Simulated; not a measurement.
# Formation energy and levels of the vacancy V_O in SrO (Fm-3m)

Wanted: the transition levels of a vacancy in SrO (Fm-3m), from a cell of 54 host atoms with 1 O taken out.

Program: an electronic-structure code. Level of theory: place-levels on r2SCAN runs: charge-transition levels and formation energies with image-charge correction and potential alignment at the atomic sites; PAW set soft_1. Results are calculated unless marked as measured.

### 1. The structure

The cell holds 53 atoms: 27 Sr and 26 O. Cell: a = 11.275 Å, b = 11.275 Å, c = 11.275 Å, α = 60.0°, β = 60.0°, γ = 60.0°. It derives from SrO (space group Fm-3m). Nearest the centre at fractional (0.667, 0.667, 0.333): Sr27 at 2.66 Å, Sr43 at 2.66 Å, Sr31 at 2.66 Å, Sr45 at 2.66 Å, Sr33 at 2.66 Å, Sr49 at 2.66 Å, O46 at 3.76 Å, O34 at 3.76 Å.

Coordinates:

```xyz
53
Lattice="0.0000 7.9726 7.9726 7.9726 0.0000 7.9726 7.9726 7.9726 0.0000" Properties=species:S:1:pos:R:3 pbc="T T T"
Sr    2.6575    2.6575    2.6575
O     0.0000    0.0000    0.0000
Sr    5.3151    5.3151    2.6575
O     2.6575    2.6575    0.0000
Sr    7.9726    7.9726    2.6575
O     5.3151    5.3151    0.0000
Sr    5.3151    2.6575    5.3151
O     2.6575    0.0000    2.6575
Sr    7.9726    5.3151    5.3151
O     5.3151    2.6575    2.6575
Sr   10.6302    7.9726    5.3151
O     7.9726    5.3151    2.6575
Sr    7.9726    2.6575    7.9726
O     5.3151    0.0000    5.3151
Sr   10.6302    5.3151    7.9726
O     7.9726    2.6575    5.3151
Sr   13.2877    7.9726    7.9726
O    10.6302    5.3151    5.3151
Sr    2.6575    5.3151    5.3151
O     0.0000    2.6575    2.6575
Sr    5.3151    7.9726    5.3151
O     2.6575    5.3151    2.6575
Sr    7.9726   10.6302    5.3151
O     5.3151    7.9726    2.6575
Sr    5.3151    5.3151    7.9726
O     2.6575    2.6575    5.3151
Sr    7.9726    7.9726    7.9726
O     5.3151    5.3151    5.3151
Sr   10.6302   10.6302    7.9726
O     7.9726    7.9726    5.3151
Sr    7.9726    5.3151   10.6302
O     5.3151    2.6575    7.9726
Sr   10.6302    7.9726   10.6302
O     7.9726    5.3151    7.9726
Sr   13.2877   10.6302   10.6302
O    10.6302    7.9726    7.9726
Sr    2.6575    7.9726    7.9726
O     0.0000    5.3151    5.3151
Sr    5.3151   10.6302    7.9726
O     2.6575    7.9726    5.3151
Sr    7.9726   13.2877    7.9726
O     5.3151   10.6302    5.3151
Sr    5.3151    7.9726   10.6302
O     2.6575    5.3151    7.9726
Sr    7.9726   10.6302   10.6302
O     5.3151    7.9726    7.9726
Sr   10.6302   13.2877   10.6302
O     7.9726   10.6302    7.9726
Sr    7.9726    7.9726   13.2877
O     5.3151    5.3151   10.6302
Sr   10.6302   10.6302   13.2877
Sr   13.2877   13.2877   13.2877
O    10.6302   10.6302   10.6302
```

Screening for the image-charge correction: ε∞ = 3.86, ε0 = 21.43, computed on the host (DFPT, PBEsol, on the r2SCAN cell), and a cell off the functional's own equilibrium shifts the ionic part.

The relaxed host is scaled by +3.0 % along all axes; the dielectric constants are those of the unstrained host.

The cell's shortest repeat is 11.3 Å.

### 2. What was run first

Levels follow from differences of total energies between charge states, each relaxed by itself.

Each atom starts 0.05 Å or so off its site in a random direction: a symmetric start keeps its symmetry, and would miss off-centre moves and Jahn–Teller distortions. Forces are taken at one point at (¼, ¼, ¼). The cell holds 1 electron more than the neutral one, with a uniform background that keeps it neutral on the whole. The electron count is odd, so at least one spin is unpaired; this run locks the moment at 1 μB.

The sampling was tested on the host first: at the k-points planned (1x1x1 shifted 0.25 0.25 0.25) its energy lies 0.003 eV an atom from the dense-mesh value, under the bound of 0.02 eV set for this test; that bounds the host's error, not the defect's.

One of the inputs; charge, spin and start change from state to state.

The input, qm1_M1.relax/input.yaml:

```yaml
crystal:
  lattice:
    - [0.0, 2.65754005, 2.65754005]
    - [2.65754005, 0.0, 2.65754005]
    - [2.65754005, 2.65754005, 0.0]
  atoms:
    - { symbol: Sr, position: [0.5, 0.5, 0.5] }
    - { symbol: O, position: [0.0, 0.0, 0.0] }
  supercell: [3, 3, 3]
  defects: [{ vacancy: 51 }]
total_charge: -1
basis:
  ecutwfc: 500
  xc_grid: 2
hamiltonian:
  xc: r2scan
  pseudopotentials: { kind: paw, paw: { folder: soft_1 } }
kpoints:
  mp_grid: { grid: [1, 1, 1], shift: [0.25, 0.25, 0.25] }
magnetization:
  spin_polarized: true
  initial_magnetization: 1
  spin_locking: { lock_magnetization: hard }
scf:
  occupations: { method: fixed }
  max_iter: 100
output:
  forces: true
  charged_corrections: { epsilon: 3.86, static_epsilon: 21.43 }
relax:
  f_tol: 0.02
  max_steps: 80
  random_displacement: { amplitude: 0.05, seed: 57 }
checkpoint:
  write: "../qm1_M1.relax.run"
  compress: false
  write_wavefunctions: true
  write_every: 100000
```

Command:

```sh
dft run input.yaml --threads 4 --pin off --max-ram 15073MiB --backend cpu --events-out ev --progress --plain --runs-dir out
```

The relaxed structure is kept and the sampling changed to a 2×2×2 shifted mesh.

The run of this state that the levels use, under r2SCAN:

The input, qm1_M1.point/input.yaml:

```yaml
crystal:
  checkpoint: "../qm1_M1.relax.run"
  host: checkpoint
total_charge: -1
basis:
  ecutwfc: 500
  xc_grid: 2
hamiltonian:
  xc: r2scan
  pseudopotentials: { kind: paw, paw: { folder: soft_1 } }
kpoints:
  mp_grid: { grid: [2, 2, 2], shift: [0.5, 0.5, 0.5] }
magnetization:
  spin_polarized: true
  initial_magnetization: 1
  spin_locking: { lock_magnetization: hard }
scf:
  occupations: { method: fermi_dirac, width: 0.01 }
  max_iter: 100
output:
  forces: true
  eigenvalues: true
  charged_corrections:
    epsilon: 3.86
    static_epsilon: 21.43
    defect_position: [0.666667, 0.666667, 0.333333]
  eigenstates: { localisation: true }
  populations: true
  efg: {}
  band_densities: [{ bands: [v1, v1] }, { bands: [c1, c1] }]
  write_density: true
  write_potential: true
  volumetric_format: npy
checkpoint:
  read: "../qm1_M1.relax.run"
  write: "../qm1_M1.point.run"
  compress: false
  write_wavefunctions: false
  write_every: 100000
```

Relaxations under r2SCAN at one point at (¼, ¼, ¼); times on 4 threads of Arm Neoverse V2, shared host:

```
charge  moment (μB)  occupations    outcome  steps  largest displacement against the far atoms (Å)     time
    −1            1        fixed  converged     20                                            0.12   16 min
     0            0        fixed  converged      5                                            0.11  1.9 min
    +1            1        fixed  converged      4                                            0.16  3.2 min
    +2            0        fixed  converged      5                                            0.24  1.8 min
```

Single points under r2SCAN at a 2×2×2 shifted mesh; times on 4 threads of Arm Neoverse V2, shared host:

```
charge  moment (μB)  occupations    outcome     time
    −1            1  fermi-dirac  converged  5.1 min
     0            0  fermi-dirac  converged  2.4 min
    +1            1  fermi-dirac  converged  4.8 min
    +2            0  fermi-dirac  converged    2 min
```

Distances (Å) from the ideal centre to the nearest atoms after relaxation with r2SCAN:

```
charge  moment (μB)       1.       2.       3.       4.       5.       6.
    −1            1  Sr 2.77  Sr 2.77  Sr 2.77  Sr 2.77  Sr 2.77  Sr 2.78
     0            0  Sr 2.76  Sr 2.76  Sr 2.76  Sr 2.77  Sr 2.77  Sr 2.77
    +1            1  Sr 2.81  Sr 2.82  Sr 2.82  Sr 2.82  Sr 2.82  Sr 2.82
    +2            0  Sr 2.89  Sr 2.89  Sr 2.89  Sr 2.89  Sr 2.89  Sr 2.90
```

### 3. place-levels, r2SCAN

A charged cell interacts with its images and the background, and its potential has another zero than the host's. place-levels removes the first by a point-charge model, screened by the static dielectric constant since the ions have relaxed around the charge, and the second by comparing potentials at atoms far from the defect.

The host is a run of the defect-free crystal in the same cutoffs, grids and k-points, so that basis and sampling errors cancel in part in the differences. The host is run in a cell of 2 atoms on a matching mesh. Its band edges are searched through the zone by a band path, so the gap is smaller than, or equal to, that on the mesh. Chemical potentials are energies per atom of O (O2 molecule), run with the same functional and cutoff.

The input, levels.point.yaml:

```yaml
host:
  run: host.point.run
states: [qm1_M1.point.run, q0.point.run, qp1_M1.point.run, qp2.point.run]
geometry_from:
  qm1_M1.point.run: qm1_M1.relax.run
  q0.point.run: q0.relax.run
  qp1_M1.point.run: qp1_M1.relax.run
  qp2.point.run: qp2.relax.run
chemical_potentials:
  O:
    energy: -565.989614
    dataset: <sha256 of the dataset>
epsilon: 3.86
static_epsilon: 21.43
vertical:
  - { from: qm1_M1.point.run, to: qm1_M1.point_neutral.run }
  - { from: qp1_M1.point.run, to: qp1_M1.point_neutral.run }
  - { from: qp2.point.run, to: qp2.point_neutral.run }
```

Command:

```sh
dft place-levels levels.point.yaml -- --threads 4 --pin off --max-ram 15073MiB
```

Numbers of over 12 decimals in the logs are rounded to 6 here.

What it wrote:

```text
[... repeated set-up lines and file paths are left out, and long positions are rounded to six places ...]
(+2/+1) 1.499 eV above the valence edge, 2.314 eV under the conduction edge
(+1/0) 2.992 eV above the valence edge, 0.822 eV under the conduction edge
(0/-1) 3.853 eV above the valence edge (+4.105 eV without the band-filling correction), in the conduction band
formation energy of charge +2: +1.931 eV with the Fermi level at the valence edge
formation energy of charge +1: +3.430 eV with the Fermi level at the valence edge
formation energy of charge 0: +6.422 eV with the Fermi level at the valence edge
formation energy of charge -1: +10.275 eV with the Fermi level at the valence edge
vertical -1 to 0: no energy, since no alignment is typed
  the change from vertical[0].from (qm1_M1.point.run) to vertical[0].to (qm1_M1.point_neutral.run): by its potential at epsilon 3.86 it stands at 0.163 0.167 0.836, with an rms radius of about 7.5 Å (4.3 4.3 4.3 Å across the planes of the cell's vectors); [...]
vertical +1 to 0: no energy, since no alignment is typed
  the change from vertical[1].from (qp1_M1.point.run) to vertical[1].to (qp1_M1.point_neutral.run): by its potential at epsilon 3.86 it stands at 0.666 0.666 0.334, with an rms radius of about 1.8 Å (1.0 1.0 1.0 Å across the planes of the cell's vectors); [...]
vertical +2 to 0: no energy, since no alignment is typed
  the change from vertical[2].from (qp2.point.run) to vertical[2].to (qp2.point_neutral.run): by its potential at epsilon 3.86 it stands at 0.667 0.666 0.334, with an rms radius of about 1.7 Å (1.0 1.0 1.0 Å across the planes of the cell's vectors); [...]
  edges by r2scan, gap 3.814 eV; the host is sampled to repeats of 22.55 Å
  the defect's cells are sampled to repeats of 22.55 Å, like sampling
  charge +2: -110874.2578 eV with its correction of +0.361 eV, at epsilon 21.43, aligned at sites: -0.0126 eV, mean over 21 atomic sites at or beyond 5.64 Å from the defect at [0.6667, 0.6667, 0.3333], with -0.000000 for the charge's moments and without [...]
  charge +1: -110866.1513 eV with its correction of +0.060 eV, at epsilon 21.43, aligned at sites: -0.0366 eV, mean over 21 atomic sites at or beyond 5.64 Å from the defect at [0.6667, 0.6667, 0.3333], with +0.000000 for the charge's moments and without [...]
  charge 0: +0.000 eV for its dipole among its images, +0.000 omitted
  charge -1: -110845.8399 eV with its correction of +0.139 eV, at epsilon 21.43, aligned at sites: -0.0423 eV, mean over 21 atomic sites at or beyond 5.64 Å from the defect at [0.6667, 0.6667, 0.3333], with +0.000000 for the charge's moments and without [...]
  states[0] (qm1_M1.point.run): levels filled in part (TS 0.002 eV): its energy is of no whole electron's
  of states[3] (qp2.point.run): its alignment with the host at atomic sites is doubtful: the cell is too small to show whether the defect's potential has decayed: take a larger one
  of states[2] (qp1_M1.point.run): its alignment with the host at atomic sites is doubtful: the cell is too small to show whether the defect's potential has decayed: take a larger one; stability_check_not_made
  of states[1] (q0.point.run): its alignment with the host at atomic sites is doubtful: the cell is too small to show whether the defect's potential has decayed: take a larger one
  of states[0] (qm1_M1.point.run): it parts from the run at its places by a charge that spreads by about 4.3 Å along one vector (1.6 Å or more is wide), by its potential at epsilon 3.86, taken for that of held ions (one typed too small widens it), where the [...]
  vertical[0].from (qm1_M1.point.run): levels filled in part (TS 0.002 eV): its energy is of no whole electron's
  of vertical[0].from (qm1_M1.point.run): its moments are held at its close (magnetization.spin_locking), by a field of 0.085 eV a Bohr magneton, and its energy and levels are of the state that this holds: a run that lets them go can end lower; [...]
  of vertical[1].from (qp1_M1.point.run): stability_check_not_made
```

Elapsed: 0.34 s, on 4 threads of Arm Neoverse V2, shared host.

Levels between the charges placed, in eV above the valence top:

```
        gap (eV)  (+2/+1)  (+1/0)  (0/−1)
r2SCAN      3.81     1.50    2.99    3.85
```

Corrections by state:

```
charge  moment (μB)  image terms and alignment (eV)  band filling (eV)  ε used  over the lowest of its charge, as the program ranks them, band filling apart (eV)
    +2          0.0                           0.361                  -   21.43                                                                              0.000
    +1          1.0                           0.060                  -   21.43                                                                              0.000
     0          0.0                           0.000                  -       -                                                                              0.000
    −1          1.0                           0.139             -0.251   21.43                                                                              0.000
```

The charged structures listed were also run neutral, and place-levels reads from each pair, by the potential or the spins, how wide the charge is by which they differ; that can be the carrier of either run.

```
charge  rms radius (Å)  spread where it is widest against the cell (Å)  wide from (Å)  reading
    +2             1.7                                            1.01           1.59   narrow
    +1             1.8                                            1.04           1.59   narrow
    −1             7.5                                            4.33           1.59     wide
```

The neutral runs of these pairs need not share the spin of the lowest neutral state, and very wide values only mean spread over the cell.

From the program's caveats on the states, each cut to its opening words:

- charge +2, +1 (1 μB), 0, −1 (1 μB): its alignment with the host at atomic sites is doubtful: the cell is too small to show whether the defect's potential has decayed: take a larger one
- charge +1 (1 μB), −1 (1 μB): flagged: stability check not made
- charge −1 (1 μB): it parts from the run at its places by a charge that spreads by about 4.3 Å along one vector (1.6 Å or more is wide), by its potential at epsilon 3.86, taken [...]
- charge −1 (1 μB): a band-filling correction moves a carrier to the host's band edge, which changes its energy by -0.251 eV
- charge −1 (1 μB): its moments are held at its close (magnetization.spin_locking), by a field of 0.085 eV a Bohr magneton, and its energy and levels are of the state that this [...]

Chemical potentials of the elements' reference phases, run alike. Formation energy by charge state (elemental references; gap 3.81 eV):

```
charge  at valence top (eV)  at conduction bottom (eV)  correction included (eV)
    +2                 1.93                       9.56                      0.36
    +1                 3.43                       7.24                      0.06
     0                 6.42                       6.42                      0.00
    −1                10.28                       6.46                     -0.11
```

(Fermi level (eV), lowest formation energy (eV)): (0.00, 1.93), (0.35, 2.62), (0.69, 3.32), (1.04, 4.01), (1.39, 4.70), (1.73, 5.16), (2.08, 5.51), (2.43, 5.86), (2.77, 6.20), (3.12, 6.42), (3.47, 6.42), (3.81, 6.42)

### 4. Effect of the sampling

The relaxations' own energies give the levels at their sampling, for comparison.

The input, levels.relax_mesh.yaml:

```yaml
host:
  run: host.relax.run
states: [qm1_M1.relax.run, q0.relax.run, qp1_M1.relax.run, qp2.relax.run]
chemical_potentials:
  O:
    energy: -565.989614
    dataset: <sha256 of the dataset>
```

Command:

```sh
dft place-levels levels.relax_mesh.yaml -- --threads 4 --pin off --max-ram 15073MiB
```

What it wrote:

```text
(+2/+1) 1.451 eV above the valence edge, 2.353 eV under the conduction edge
(+1/0) 2.884 eV above the valence edge, 0.920 eV under the conduction edge
[...]
formation energy of charge +2: +1.933 eV with the Fermi level at the valence edge
formation energy of charge +1: +3.384 eV with the Fermi level at the valence edge
formation energy of charge 0: +6.268 eV with the Fermi level at the valence edge
formation energy of charge -1: +10.119 eV with the Fermi level at the valence edge
  edges by r2scan, gap 3.804 eV; the host is sampled to repeats of 11.27 Å
[... the lines on each state left out ...]
```

It took 0.1 s on 4 threads.

Levels between neighbouring charges, in eV above the valence top:

```
                        gap (eV)  (+2/+1)  (+1/0)  (0/−1)
one point at (¼, ¼, ¼)      3.80     1.45    2.88    3.85
  a 2×2×2 shifted mesh      3.81     1.50    2.99    3.85
```

Going from one point at (¼, ¼, ¼) to a 2×2×2 shifted mesh moves the levels that carry no band-filling term by up to 0.11 eV and formation energies against the elements by up to 0.16 eV; band-filling terms, which differ between samplings, are in these energies.

### 5. What came out

```yaml
gap_of_the_host: 3.81 eV (r2SCAN)
level_plus_2_plus_1: 1.50 eV above the valence top
level_plus_1_over_0: 2.99 eV above the valence top
level_0_minus_1: 3.85 eV above the valence top, past the conduction bottom (4.10 eV above the valence top without the band-filling term)
lowest_of_the_charges_placed_just_above_the_valence_top_0p02_ev: +2
lowest_of_the_charges_placed_just_below_the_conduction_bottom_0p02_ev: 0
lowest_formation_energy_at_mid_gap_of_the_charges_run_elemental_references: 5.34 eV
```

What this shows: Of the charges placed (−1, 0, +1 and +2), the lowest changes at 1.50 eV (+2/+1) and 2.99 eV (+1/0) above the valence top, in a gap of 3.81 eV. Charges above +2 were not placed, so these runs say nothing of levels that involve them. States placed: +2 at 0 μB; +1 at 1 μB; 0 at 0 μB; −1 at 1 μB. Other spin states or structures, where not listed, weren't placed. The program finds carriers beyond a band edge of the host and adds a band-filling term at charge −1 (-0.25 eV); steps to such a charge show no bound level, and a defect level inside a band would be read the same way. Going from one point at (¼, ¼, ¼) to a 2×2×2 shifted mesh moves the levels that carry no band-filling term by up to 0.11 eV and formation energies against the elements by up to 0.16 eV; band-filling terms, which differ between samplings, are in these energies. The program doubts the alignment of potentials for at least one state, a sign that the cell is small. Limits: r2SCAN makes the gap too small and tends to spread out bound carriers; where a gas molecule sets a chemical potential or the host's formation energy, its binding is uncorrected; force components of up to 0.11 eV/Å remain in a run at the final settings.

[Logs are printed without paths, hosts, clocks, repeated set-up lines and the standing remarks that a program may print on its own settings, such as how far it seeks lower states.]

[Hosts, paths, dates, database ids (printed as entryN), source tags and the programs' standing remarks are cut or masked in the printed files.]

[Where a table of states has a column of steps, it counts the stored structures, which are thinned; the runs took as many ionic steps or more.]

[A defect's name tells the site on which it was built; relaxed atoms can leave that site.]

[For some hosts the program warned that the k-mesh of the response run may be too coarse for force constants and the static dielectric constant; such warnings are not shown here.]
